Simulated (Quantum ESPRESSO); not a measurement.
```json
{"subject": "Optical response of BeS", "lattice_ang": [[0.0, 2.425, 2.425], [2.425, -0.0, 2.425], [2.425, 2.425, -0.0]], "atoms": [["S", 0.75, 0.75, 0.75], ["Be", 0.0, 0.0, 0.0]], "method": "DFT, PBE, plane waves with norm-conserving potentials (PseudoDojo), scalar-relativistic, independent-particle optical response without local fields and without the non-local commutator (and 2 further levels or steps)", "program": "Quantum ESPRESSO 7.5", "settings_of_one_run": "response mesh 12×12×12, line width 0.3 eV, cutoff 90 Ry", "cost": "4 runs, 4.7 min in all on 4 MPI ranks of Arm Neoverse V1, shared host (the runs of this entry)", "notes": "The database entry behind the starting cell differs from later determinations by our own check (0.1 to 0.3 % short, probably kX units). Excitons and phonon-assisted transitions are missing, and so are local fields; PBE gaps are as a rule too small, which pulls the onset down and ε∞ up. epsilon.x leaves out the commutator of the non-local potential, so its intensities are off, as a rule too high.", "results": {"electronic_dielectric_constant_eps_infinity_mean_over_x_y_and_z_by_symmetry_where_fewer_were_run_independent_particles": "6.53", "main_peak_of_im_epsilon_first_axis": "6.91 eV"}}
```

[Machine, clock, banner and «Message from routine» lines are left out of the logs.]

[Logs are printed without paths, hosts, clocks, repeated set-up lines and the standing remarks that a program may print on its own settings, such as how far it seeks lower states.]

[Hosts, paths, dates, database ids (printed as entryN), source tags and the programs' standing remarks are cut or masked in the printed files.]
